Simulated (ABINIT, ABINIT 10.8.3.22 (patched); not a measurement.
## KBr (Pm-3m): changed settings of a GW run in ABINIT

A base run on KBr (Pm-3m), then changed inputs.

Method: LDA and many-body steps on it, plane waves, in ABINIT 10.8.3.22 (patched build).

### 1. Set-up

Symmetry: Pm-3m, No. 221, cubic system. Conventional cell: a = 4.043 Å, b = 4.043 Å, c = 4.043 Å, α = 90.00°, β = 90.00°, γ = 90.00°. K has 8 Br at 3.50 Å nearest. Nearest to Br lie 8 K at 3.50 Å. Farther neighbours and most contacts between anions are not listed.

The cell and positions are those that the Materials Project relaxed with its own functionals (PBE, PBE+U or r2SCAN), kept fixed. This is not the form that KBr usually takes at ambient conditions.

### 2. Screening, 2×2×2 mesh, 57 bands, screening to 122.5 eV

This step: ABINIT 10.8.3.22 (patched build); RPA screening on LDA, plane waves, norm-conserving pseudopotentials.

The RPA dielectric matrix is built and inverted for each q.

run.abi reads:

```
acell 3*1.0 Angstrom
rprim 
  4.043499000000 0.000000000000 0.000000000000
  0.000000000000 4.043499000000 0.000000000000
  0.000000000000 0.000000000000 4.043499000000
ntypat 2
znucl 19 35
natom 2
typat 1 2
xred 
  0.000000000000 0.000000000000 0.000000000000
  0.500000000000 0.500000000000 0.500000000000
pp_dirpath "pseudos"
pseudos "K.upf, Br.upf"
ecut 32
ngkpt 2 2 2
nshiftk 1
shiftk 0 0 0
kptopt 1
chksymbreak 0
istwfk *1
occopt 1
irdwfk 1
optdriver 3
nband 57
ecuteps 4.5
inclvkb 2
awtr 1
symchi 1
indata_prefix "in"
outdata_prefix "out"
tmpdata_prefix "tmp"
```

Command:

```console
abinit run.abi > log
```

Output:

```text
.Version 10.8.3.22 of ABINIT. v10.8.2 released Aug 2026.

 Symmetries : space group Pm -3 m (#221); Bravais cP (primitive cubic)
[... echo of the input left out ...]
== DATASET  1 ==================================================================
-   mpi_nproc: 1, omp_nthreads: -1 (-1 if OMP is not activated)

--- !DatasetInfo
iteration_state: {dtset: 1, }
dimensions: {natom: 2, nkpt: 4, mband: 57, nsppol: 1, nspinor: 1, nspden: 1, mpw: 3900, }
cutoff_energies: {ecut:  32.0, pawecutdg:  -1.0, }
electrons: {nelect:   1.60000000E+01, charge:   0.00000000E+00, occopt:   1.00000000E+00, tsmear:   1.00000000E-02, }

 SCREENING: Calculation of the susceptibility and dielectric matrices

 Based on a program developped by R.W. Godby, V. Olevano, G. Onida, and L. Reining.
 Incorporated in ABINIT by V. Olevano, G.-M. Rignanese, and M. Torrent.
.Using double precision arithmetic ; gwpc =  8

[... cell and pseudopotentials left out ...]
--------------------------------------------------------------------------------

 ==== K-mesh for the wavefunctions ====
 Number of points in the irreducible wedge :     4
[... list of points left out ...]
 Together with 48 symmetry operations and time-reversal symmetry
 yields     8 points in the full Brillouin Zone.

 ==== Q-mesh for the screening function ====
 Number of points in the irreducible wedge :     4
[... list of points left out ...]
 Together with 48 symmetry operations and time-reversal symmetry
 yields     8 points in the full Brillouin Zone.

 setmesh: FFT mesh size selected  =    27x   27x   27
          total number of points  =        19683

 vcoul_init : cutoff-mode = AUXILIARY_FUNCTION
 q-points for optical limit:   1
     1)      0.000010    0.000020    0.000030

- screening: taking advantage of time-reversal symmetry
- Maximum band index for partially occupied states nbvw = 8
- Remaining bands to be divided among processors   nbcw = 49
- Number of bands treated by each node ~49

 Number of electrons calculated from density =   16.0000; Expected =   16.0000
 average of density, n =  0.035863
 r_s =    1.8811
 omega_plasma =   18.2676 [eV]

 calculating chi0 at frequencies [eV] :
  1    0.000000E+00    0.000000E+00
  2    0.000000E+00    1.826759E+01

--------------------------------------------------------------------------------
  q-point number  1        q = ( 0.000000, 0.000000, 0.000000) [r.l.u.]
--------------------------------------------------------------------------------
[... chi0 elements left out ...]
 For q-point:  0.000010 0.000020 0.000030
  dielectric constant =   3.6045
  dielectric constant without local fields =   4.2534

  Average fulfillment of the sum rule on Im[epsilon] for q-point    1 :     62.94  [%]
[... wings left out ...]
  q-point number  2        q = ( 0.500000, 0.000000, 0.000000) [r.l.u.]
--------------------------------------------------------------------------------
[... chi0 elements left out ...]
  Average fulfillment of the sum rule on Im[epsilon] for q-point    2 :     72.35  [%]

 [... 2 further q-points ...]
```

Elapsed: 10 s, on 1 MPI rank of Arm Neoverse N1, shared host; peak memory 0.15 GiB.

This step gave:

```yaml
eps_infinity_with_local_fields_on_this_mesh_along_the_program_s_q_direction: 3.604
the_same_without_local_fields: 4.253
plasma_frequency: 18.27 eV
plane_waves_in_the_screening_matrix: 203
```

Local fields lower ε∞ by 15 %. On a Γ-centred mesh this coarse the value itself is usually too large, while a short band sum pulls it down.

### 3. Base

The self-energy is evaluated for the states that the input lists, and the levels follow from it, in one-shot runs by the linearised quasiparticle equation.

This step: G0W0 on LDA, plane waves, norm-conserving pseudopotentials.

Edit run.abi of step 2 so:

```diff
@@ -23,8 +23,17 @@
 irdwfk 1
-optdriver 3
+optdriver 4
 nband 57
+gwcalctyp 0
+ecutsigx 32
+symsigma 1
+nkptgw 2
+kptgw 
+  0.5000000000 0.5000000000 0.0000000000
+  0.0000000000 0.0000000000 0.0000000000
+bdgw 
+  6 10
+  6 11
 ecuteps 4.5
-inclvkb 2
-awtr 1
-symchi 1
+irdscr 1
+ppmodel 1
 indata_prefix "in"
```

Command:

```console
abinit run.abi > log
```

Output:

```text
.Version 10.8.3.22 of ABINIT. v10.8.2 released Aug 2026.

 Symmetries : space group Pm -3 m (#221); Bravais cP (primitive cubic)
[... echo of the input left out ...]
== DATASET  1 ==================================================================
-   mpi_nproc: 1, omp_nthreads: -1 (-1 if OMP is not activated)

--- !DatasetInfo
iteration_state: {dtset: 1, }
dimensions: {natom: 2, nkpt: 4, mband: 57, nsppol: 1, nspinor: 1, nspden: 1, mpw: 3900, }
cutoff_energies: {ecut:  32.0, pawecutdg:  -1.0, }
electrons: {nelect:   1.60000000E+01, charge:   0.00000000E+00, occopt:   1.00000000E+00, tsmear:   1.00000000E-02, }

 SIGMA: Calculation of the GW corrections

 Based on a program developped by R.W. Godby, V. Olevano, G. Onida, and L. Reining.
 Incorporated in ABINIT by V. Olevano, G.-M. Rignanese, and M. Torrent.
.Using double precision arithmetic ; gwpc =  8

[... cell and pseudopotentials left out ...]
--------------------------------------------------------------------------------

 ==== K-mesh for the wavefunctions ====
 Number of points in the irreducible wedge :     4
[... list of points left out ...]
 Together with 48 symmetry operations and time-reversal symmetry
 yields     8 points in the full Brillouin Zone.

 ==== Q-mesh for screening function ====
 Number of points in the irreducible wedge :     4
[... list of points left out ...]
 Together with 48 symmetry operations and time-reversal symmetry
 yields     8 points in the full Brillouin Zone.

 vcoul_init : cutoff-mode = AUXILIARY_FUNCTION
 q-points for optical limit:   1
     1)      0.000010    0.000020    0.000030
 setmesh: FFT mesh size selected  =    40x   40x   40
          total number of points  =        64000

 Number of electrons calculated from density =   16.0000; Expected =   16.0000
 average of density, n =  0.035863
 r_s =    1.8811
 omega_plasma =   18.2676 [eV]

 === KS Band Gaps ===
  >>>> For spin  1
   Minimum direct gap =   3.7415 [eV], located at k-point      :   0.0000  0.0000  0.0000
   Fundamental gap    =   3.4734 [eV], Top of valence bands at :   0.5000  0.5000  0.0000
                                       Bottom of conduction at :   0.0000  0.0000  0.0000
 SIGMA fundamental parameters:
 PLASMON POLE MODEL  1
 number of plane-waves for SigmaX                 3887
 number of plane-waves for SigmaC and W            203
 number of plane-waves for wavefunctions          3887
 number of bands                                    57
 number of independent spin polarizations            1
 number of spinorial components                      1
 number of k-points in IBZ                           4
 number of q-points in IBZ                           4
 number of symmetry operations                      48
 number of k-points in BZ                            8
 number of q-points in BZ                            8
 number of frequencies for dSigma/dE                 9
 frequency step for dSigma/dE [eV]                0.25
 number of omega for Sigma on real axis              0
 max omega for Sigma on real axis  [eV]           0.00
 zcut for avoiding poles [eV]                     0.10

 EPSILON^-1 parameters (SCR file):
 dimension of the eps^-1 matrix on file            203
 dimension of the eps^-1 matrix used               203
 number of plane-waves for wavefunctions          3887
 number of bands                                    57
 number of q-points in IBZ                           4
 number of frequencies                               2
 number of real frequencies                          1
 number of imag frequencies                          1

 matrix elements of self-energy operator (all in [eV])

 Perturbative Calculation

--- !SelfEnergy_ee
iteration_state: {dtset: 1, }
kpoint     : [   0.500,    0.500,    0.000, ]
spin       : 1
KS_gap     :    4.912
QP_gap     :    7.362
Delta_QP_KS:    2.449
data: !SigmaeeData |
     Band     E0 <VxcDFT>   SigX SigC(E0)      Z dSigC/dE  Sig(E)    E-E0       E
        6  -0.485 -11.786 -15.596   2.353   0.792  -0.262 -12.940  -1.154  -1.640
        7  -0.485 -11.786 -15.596   2.353   0.792  -0.262 -12.940  -1.154  -1.640
        8   0.934 -12.877 -16.623   2.392   0.807  -0.238 -13.970  -1.093  -0.159
        9   5.846  -7.855  -3.158  -3.097   0.847  -0.180  -6.499   1.356   7.202
       10   7.173  -9.021  -3.831  -3.116   0.844  -0.186  -7.271   1.750   8.923

--- !SelfEnergy_ee
iteration_state: {dtset: 1, }
kpoint     : [   0.000,    0.000,    0.000, ]
spin       : 1
KS_gap     :    3.741
QP_gap     :    6.106
Delta_QP_KS:    2.365
data: !SigmaeeData |
     Band     E0 <VxcDFT>   SigX SigC(E0)      Z dSigC/dE  Sig(E)    E-E0       E
        6   0.666 -12.659 -16.413   2.367   0.807  -0.238 -13.779  -1.120  -0.454
        7   0.666 -12.659 -16.413   2.367   0.807  -0.238 -13.779  -1.120  -0.454
        8   0.666 -12.659 -16.413   2.367   0.807  -0.238 -13.779  -1.120  -0.454
        9   4.407  -7.880  -3.262  -3.146   0.846  -0.182  -6.635   1.245   5.652
       10   6.528  -8.328  -3.363  -3.072   0.847  -0.181  -6.725   1.603   8.130
       11   6.528  -8.328  -3.363  -3.072   0.847  -0.181  -6.725   1.603   8.130

== END DATASET(S) ==============================================================
================================================================================

 -outvars: echo values of variables after computation  --------
           etotal      0.0000000000E+00
            nband          57
             nkpt           4
          spgroup         221
 [... the other variables as echoed above ...]

 Calculation completed.
```

The job ended after 14 s (1 MPI rank; peak memory 0.17 GiB).

Numbers from this step:

| Quantity | Value |
| --- | --- |
| G0W0 gap on the points computed | 5.811 eV |
| starting gap on the mesh | 3.473 eV |
| k of the valence top | 0.5, 0.5, 0 |
| k of the conduction bottom | 0, 0, 0 |
| Z at the valence top | 0.807 |
| Z at the conduction bottom | 0.846 |
| least direct G0W0 gap on the computed points | 6.106 eV |

The gap on the mesh goes from 3.47 eV to 5.81 eV, a correction of +2.34 eV.

### 4. Coulomb singularity

Edit run.abi of step 3 so:

```diff
@@ -38,2 +38,3 @@
 ppmodel 1
+gw_icutcoul 0
 indata_prefix "in"
```

Command:

```console
abinit run.abi > log
```

Output:

```text
.Version 10.8.3.22 of ABINIT. v10.8.2 released Aug 2026.

 Symmetries : space group Pm -3 m (#221); Bravais cP (primitive cubic)
[... echo of the input left out ...]
== DATASET  1 ==================================================================
-   mpi_nproc: 1, omp_nthreads: -1 (-1 if OMP is not activated)

--- !DatasetInfo
iteration_state: {dtset: 1, }
dimensions: {natom: 2, nkpt: 4, mband: 57, nsppol: 1, nspinor: 1, nspden: 1, mpw: 3900, }
cutoff_energies: {ecut:  32.0, pawecutdg:  -1.0, }
electrons: {nelect:   1.60000000E+01, charge:   0.00000000E+00, occopt:   1.00000000E+00, tsmear:   1.00000000E-02, }

 SIGMA: Calculation of the GW corrections

 Based on a program developped by R.W. Godby, V. Olevano, G. Onida, and L. Reining.
 Incorporated in ABINIT by V. Olevano, G.-M. Rignanese, and M. Torrent.
.Using double precision arithmetic ; gwpc =  8

[... cell and pseudopotentials left out ...]
--------------------------------------------------------------------------------

 ==== K-mesh for the wavefunctions ====
 Number of points in the irreducible wedge :     4
[... list of points left out ...]
 Together with 48 symmetry operations and time-reversal symmetry
 yields     8 points in the full Brillouin Zone.

 ==== Q-mesh for screening function ====
 Number of points in the irreducible wedge :     4
[... list of points left out ...]
 Together with 48 symmetry operations and time-reversal symmetry
 yields     8 points in the full Brillouin Zone.

 === Spherical cutoff ===

  Cutoff radius .........     9.4803 [Bohr]
  Volume of the sphere ..    3569.10 [Bohr^3]
 q-points for optical limit:   1
     1)      0.000010    0.000020    0.000030
 setmesh: FFT mesh size selected  =    40x   40x   40
          total number of points  =        64000

[...]
number of omega for Sigma on real axis              0
 max omega for Sigma on real axis  [eV]           0.00
 zcut for avoiding poles [eV]                     0.10

 EPSILON^-1 parameters (SCR file):
 dimension of the eps^-1 matrix on file            203
 dimension of the eps^-1 matrix used               203
 number of plane-waves for wavefunctions          3887
 number of bands                                    57
 number of q-points in IBZ                           4
 number of frequencies                               2
 number of real frequencies                          1
 number of imag frequencies                          1

 matrix elements of self-energy operator (all in [eV])

 Perturbative Calculation

--- !SelfEnergy_ee
iteration_state: {dtset: 1, }
kpoint     : [   0.500,    0.500,    0.000, ]
spin       : 1
KS_gap     :    4.912
QP_gap     :    7.521
Delta_QP_KS:    2.609
data: !SigmaeeData |
     Band     E0 <VxcDFT>   SigX SigC(E0)      Z dSigC/dE  Sig(E)    E-E0       E
        6  -0.485 -11.786 -15.872   2.236   0.810  -0.235 -13.284  -1.498  -1.983
        7  -0.485 -11.786 -15.872   2.236   0.810  -0.235 -13.284  -1.498  -1.983
        8   0.934 -12.877 -17.143   2.434   0.812  -0.231 -14.365  -1.488  -0.554
[...]
--- !SelfEnergy_ee
iteration_state: {dtset: 1, }
kpoint     : [   0.000,    0.000,    0.000, ]
spin       : 1
KS_gap     :    3.741
QP_gap     :    6.265
Delta_QP_KS:    2.524
data: !SigmaeeData |
     Band     E0 <VxcDFT>   SigX SigC(E0)      Z dSigC/dE  Sig(E)    E-E0       E
[...]
10   6.528  -8.328  -3.361  -3.285   0.841  -0.188  -6.913   1.415   7.943
       11   6.528  -8.328  -3.361  -3.285   0.841  -0.188  -6.913   1.415   7.943

== END DATASET(S) ==============================================================
================================================================================

 -outvars: echo values of variables after computation  --------
           etotal      0.0000000000E+00
            nband          57
             nkpt           4
          spgroup         221
 [... the other variables as echoed above ...]

 Calculation completed.
```

It took 14 s on 1 MPI rank; peak memory 0.17 GiB.

Numbers from this step:

```
G0W0 gap on the points computed              : 6.056 eV
starting gap on the mesh                     : 3.473 eV
k of the valence top                         : 0.5, 0.5, 0
k of the conduction bottom                   : 0, 0, 0
Z at the valence top                         : 0.812
Z at the conduction bottom                   : 0.844
least direct G0W0 gap on the computed points : 6.265 eV
```

Against G0W0 in ABINIT (2×2×2 mesh, 57 bands, screening to 122.5 eV, Godby-Needs plasmon pole), the gap moves by +0.245 eV.

### 5. Side by side

Times are wall times on 1 MPI rank of Arm Neoverse N1, shared host, good to a factor of about two. A run's time includes the screening step that it read.

| run | mesh | bands | screening cutoff (eV) | DFT gap (eV) | gap on the mesh (eV) | direct (eV) | ε∞ used | time |
| --- | --- | --- | --- | --- | --- | --- | --- | --- |
| base | 2×2×2 | 57 | 122.5 | 3.473 | 5.811 | 6.106 | 3.60 | 25 s |
| Coulomb singularity | 2×2×2 | 57 | 122.5 | 3.473 | 6.056 | 6.265 | 3.60 | 24 s |

### 6. What came out

```
base                : 5.811 eV
Coulomb singularity : 6.056 eV
known limits        : not at the basis limit; no spin-orbit coupling; coarse k mesh
```

In words: Coulomb singularity: +0.245 eV against base (keys changed: gw_icutcoul). Bands and cutoff are finite, so the gap is not at the basis limit. The miss can reach some tenths of an eV and take either sign; the mesh is an error of its own. In the G0W0 runs levels were corrected at 2 k points alone, so a gap called «on the mesh» is the least over those, and an edge elsewhere would be missed. The 2×2×2 mesh is coarse for this cell, which bears on the long-range parts of exchange and screening. The many-body steps are scalar-relativistic: spin-orbit coupling is not in them.

[Paths, hosts, dates, memory and timing lines, banners, echoed tables and standing remarks are left out of the program output.]

[Logs are printed without paths, hosts, clocks, repeated set-up lines and the standing remarks that a program may print on its own settings, such as how far it seeks lower states.]

[Runs of the session that timed out or met a known fault of the program may be left out.]

[Hosts, paths, dates, database ids (printed as entryN), source tags and the programs' standing remarks are cut or masked in the printed files.]

[G0W0 gaps are taken among the corrected bands and points alone; a level outside them can change the order at an edge.]

[Where the unnamed code stands beside ABINIT at settings called matched, ABINIT's density can come from a denser mesh and the files from another edition; pairs whose starting gaps differed by over 0.03 eV were left out, so agreement reads better than it is.]
